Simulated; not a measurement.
# Kohn anomalies in ScS (Fm-3m), part 2 of 2

Wanted: frequencies of ScS (Fm-3m) solved wavevector by wavevector at several smearings.

DFT PBEsol, scalar-relativistic, plane waves, PAW; PAW set soft_1.

So far. Step 2 (Relaxation): The largest force is now zero by symmetry and the largest stress component 0.0025 GPa, small enough for phonons. Step 4 (Phonons along a line: Fermi–Dirac smearing of 0.25 eV): Against step 3 (now smearing width 0.25 eV), the free energy moves by -43.9 meV an atom. The relaxed cell has a = 5.147 Å (conventional setting).

## Step 5: Wavevectors along a line: Fermi–Dirac smearing of 0.04 eV

Each wavevector is solved by itself, so no interpolation smooths a dip of the branch.

Input file input.yaml:

```yaml
crystal:
  lattice:
    - [0.0, 2.573264095, 2.573264095]
    - [2.573264095, 0.0, 2.573264095]
    - [2.573264095, 2.573264095, 0.0]
  atoms:
    - { symbol: Sc, position: [0.5, 0.5, 0.5] }
    - { symbol: S, position: [0.0, 0.0, 0.0] }
kpoints:
  mp_grid: { grid: [16, 16, 16] }
hamiltonian:
  xc: pbesol
  pseudopotentials: { kind: paw, paw: { folder: soft_1 }, xc_functional: pbe }
scf:
  occupations: { method: fermi_dirac, width: 0.04 }
output:
  eigenvalues: true
phonons:
  method: dfpt
  qpoints:
    - [0, 0, 0]
    - [0.0625, 0.0, 0.0625]
    - [0.1875, 0.0, 0.1875]
    - [0.3125, 0.0, 0.3125]
    - [0.4375, 0.0, 0.4375]
```

Narrower smearing comes nearer the zero-temperature value but asks more of the mesh.

The run is started by

```bash
$ dft run input.yaml --threads 4 --pin off --max-ram 12288MiB --backend cpu --events-out ev --progress --plain --runs-dir out
```

Numbers of over 12 decimals in the logs are rounded to 6 here.

The log of the run:

```text
[...]
Crystal: 2 atoms, lattice volume = 34.079 Å³
Basis set: ecut = 420 eV, 645 PW (Γ), exchange–correlation on 50×50×50 points (8 copies of the dense FFT grid, shifted against one another)
Bands: 13, of which v1, the nominal top of the filled ones, is band 9 counted from 1 (8 counted from 0)
Symmetry: 48 space group operations
k-points: 145 of 4096
[...]
SCF iter   1: F=—  HF=-3000.387304 eV  |F-HF|=—  |Δ(HF+E_count)|=         —  Δρ=3.09e-2  dr2=3.95e-1  ethr=3.10e-3  ⟨swp⟩=6.0  Hψ=25215  notcnv=0  defer=2
[...]
SCF iter   8: F=-3000.285231 eV  HF=-3000.285231 eV  |F-HF|=0.00e0  |Δ(HF+E_count)|=  8.19e-12  Δρ=3.43e-8  dr2=4.79e-13  ethr=1.00e-12  ⟨swp⟩=10.6  Hψ=11414  notcnv=0
the search or the solves at the SCF's close seem to have found levels that the self-consistency loop had missed (the run counts 1). By its estimate they hold under 1e-12 electrons; where the run keeps them, the occupations were computed again with them
SCF 1 converged in 8 iterations: F = -3000.285231 eV  dr2 = 4.79e-13
[...]
SCF converged after 8 iterations
Free energy (F): -3000.285231 eV
[...]
Internal energy: -3000.279989 eV  (E = F + TS)
E sigma→0 (E₀):  -3000.282610 eV
Entropy (-TS):   -0.005242 eV (-2.621 meV/atom)
Fermi energy:    12.430232 eV
[...]
--- Band table (eV; the first three rows and the last of 145) ---
  k-point 0: bands = [... 5 lower, 9.4902, 9.4902, 9.4902, 12.0810, 12.0810, 12.0810, 12.6076, 12.6076, ... 4 higher]
  k-point 1: bands = [... 5 lower, 9.1845, 9.3347, 9.3347, 12.1604, 12.1604, 12.1811, 12.8043, 12.8043, ... 4 higher]
  k-point 2: bands = [... 5 lower, 8.4703, 8.9728, 8.9728, 12.3522, 12.3522, 12.3640, 13.3300, 13.3300, ... 4 higher]
  k-point 144: bands = [... 5 lower, 6.6215, 6.6215, 6.9815, 13.2390, 13.2390, 14.4052, 14.8224, 14.8654, ... 4 higher]
[...]
ASR residual: 3.289e-4 → 0.000e0 eV/Å²; symmetrization residual: 2.980e-7 eV/Å²
  ASR residual per site (eV/Å²): 3.29e-4 5.63e-6
  Γ frequencies (cm⁻¹): 0.00 0.00 0.00 326.02 326.02 326.02
[...]
--- Phonons (arbitrary-q DFPT): 5 explicit q-points ---
[...]
```

Elapsed: 2.8 min, on 4 threads of Arm Neoverse V1, shared host; peak memory 1.6 GiB.

Each wavevector solved by linear response. The frequency by |q| along the line:

```csv
|q| along the line (Å⁻¹),mode 1 = mode 2 (cm⁻¹),mode 3 (cm⁻¹),mode 4 (cm⁻¹),mode 5 (cm⁻¹),mode 6 (cm⁻¹)
0.000,0,0,326,326,326
0.153,25.0,67.2,324,327,327
0.458,72.7,167,302,329,329
0.763,104,159,312,326,326
1.068,115,126,326,326,336
```

Against step 3 (now smearing width 0.04 eV), the free energy moves by +6.9 meV an atom.

## Step 6: Wavevectors along a line: Methfessel–Paxton smearing of 0.2 eV

The smearing blurs the Fermi surface that screens the phonons; a Methfessel–Paxton width blurs it less than a thermal one.

Changes to input.yaml since step 5:

```diff
@@ -14,3 +14,3 @@
 scf:
-  occupations: { method: fermi_dirac, width: 0.04 }
+  occupations: { method: methfessel_paxton, width: 0.2 }
 output:
```

The log of the run:

```text
[...]
Crystal: 2 atoms, lattice volume = 34.079 Å³
Basis set: ecut = 420 eV, 645 PW (Γ), exchange–correlation on 50×50×50 points (8 copies of the dense FFT grid, shifted against one another)
Bands: 13, of which v1, the nominal top of the filled ones, is band 9 counted from 1 (8 counted from 0)
Symmetry: 48 space group operations
k-points: 145 of 4096
[...]
SCF iter   1: F=—  HF=-3000.384435 eV  |F-HF|=—  |Δ(HF+E_count)|=         —  Δρ=3.09e-2  dr2=3.94e-1  ethr=3.10e-3  ⟨swp⟩=6.0  Hψ=24646  notcnv=0
[...]
SCF iter   8: F=-3000.282621 eV  HF=-3000.282621 eV  |F-HF|=3.18e-12  |Δ(HF+E_count)|=  1.41e-11  S|Δr|=    0.00e0  Δρ=7.41e-8  dr2=2.34e-12  ethr=1.00e-12  ⟨swp⟩=10.7  Hψ=12064  notcnv=0
[...]
SCF 1 converged in 8 iterations: F = -3000.282621 eV  dr2 = 2.34e-12
[...]
SCF converged after 8 iterations
Stability not checked: this state was not tested for a lower state beside it, because cold or Methfessel-Paxton smearing, or corrected tetrahedra, fill the levels in a way that the test cannot read (fill_not_monotonic; see scf.lower_state_search)
Free energy (F): -3000.282621 eV
[...]
Internal energy: -3000.282928 eV  (E = F + TS)
E sigma→0 (E₀):  -3000.282698 eV
Entropy (-TS):   0.000307 eV (0.153 meV/atom)
Fermi energy:    12.436930 eV
[...]
--- Band table (eV; the first three rows and the last of 145) ---
  k-point 0: bands = [... 5 lower, 9.4901, 9.4901, 9.4901, 12.0805, 12.0805, 12.0805, 12.6071, 12.6071, ... 4 higher]
  k-point 1: bands = [... 5 lower, 9.1845, 9.3347, 9.3347, 12.1599, 12.1599, 12.1807, 12.8038, 12.8038, ... 4 higher]
  k-point 2: bands = [... 5 lower, 8.4702, 8.9728, 8.9728, 12.3517, 12.3517, 12.3636, 13.3295, 13.3295, ... 4 higher]
  k-point 144: bands = [... 5 lower, 6.6214, 6.6214, 6.9815, 13.2386, 13.2386, 14.4047, 14.8217, 14.8647, ... 4 higher]
[...]
ASR residual: 5.856e-5 → 0.000e0 eV/Å²; symmetrization residual: 4.891e-7 eV/Å²
  ASR residual per site (eV/Å²): 3.76e-5 5.86e-5
  Γ frequencies (cm⁻¹): 0.00 0.00 0.00 326.14 326.14 326.14
[...]
--- Phonons (arbitrary-q DFPT): 5 explicit q-points ---
[...]
```

Wall time 3 min (4 threads); peak memory 1.6 GiB; 12 min of CPU time.

Each wavevector solved by linear response. Table of frequency by |q| along the line:

```csv
|q| along the line (Å⁻¹),mode 1 = mode 2 (cm⁻¹),mode 3 (cm⁻¹),mode 4 (cm⁻¹),mode 5 (cm⁻¹),mode 6 (cm⁻¹)
0.000,0,0,326,326,326
0.153,25,67.2,324,327,327
0.458,72.6,168,303,329,329
0.763,105,157,312,326,326
1.068,115,127,326,326,335
```

Against step 3 (now occupations Methfessel-Paxton and smearing width 0.2 eV), the free energy moves by +8.2 meV an atom.

## Step 7: Smearing and the soft branch

The lowest frequency by |q| along the line:

```csv
|q| along the line (Å⁻¹),"fermi dirac 0.1 eV, k 16x16x16 (cm⁻¹)","fermi dirac 0.25 eV, k 16x16x16 (cm⁻¹)","fermi dirac 0.04 eV, k 16x16x16 (cm⁻¹)","methfessel paxton 0.2 eV, k 16x16x16 (cm⁻¹)"
0.000,0,0,0,0
0.153,25.2,25.7,25.0,25
0.458,72.5,72.3,72.7,72.6
0.763,104,102,104,105
1.068,114,110,115,115
```

## Step 8: What came out

| Quantity | Value |
| --- | --- |
| phonon run of the rows without a label of their own | PBEsol, k 16×16×16 |
| lowest branch at the last solved point, Fermi–Dirac 0.1 eV | 114 cm⁻¹ at \|q\| = 1.07 Å⁻¹ |
| lowest branch at the last solved point, Fermi–Dirac 0.25 eV | 110 cm⁻¹ at \|q\| = 1.07 Å⁻¹ |
| lowest branch at the last solved point, Fermi–Dirac 0.04 eV | 115 cm⁻¹ at \|q\| = 1.07 Å⁻¹ |
| lowest branch at the last solved point, Methfessel–Paxton 0.2 eV | 115 cm⁻¹ at \|q\| = 1.07 Å⁻¹ |

In words: No branch softens by more than 4 % of the top frequency as the smearing narrows, so no anomaly that hangs on the smearing shows at these points. The line holds 5 wavevectors, so a narrow dip between them would be missed. Between Fermi–Dirac 0.25 eV and Fermi–Dirac 0.04 eV the largest change, with modes counted by rank of frequency, is in mode 3 at |q| = 1.07 Å⁻¹, from 118 to 126 cm⁻¹. Where branches cross, a count by rank can hide a softening. At the narrowest width the k mesh may not resolve the Fermi surface, so part of the change can be mesh noise. The PAW files were made for PBE; under other functionals the run regenerates their frozen core.

[Logs are printed without paths, hosts, clocks, repeated set-up lines and the standing remarks that a program may print on its own settings, such as how far it seeks lower states.]

[Hosts, paths, dates, database ids (printed as entryN), source tags and the programs' standing remarks are cut or masked in the printed files.]
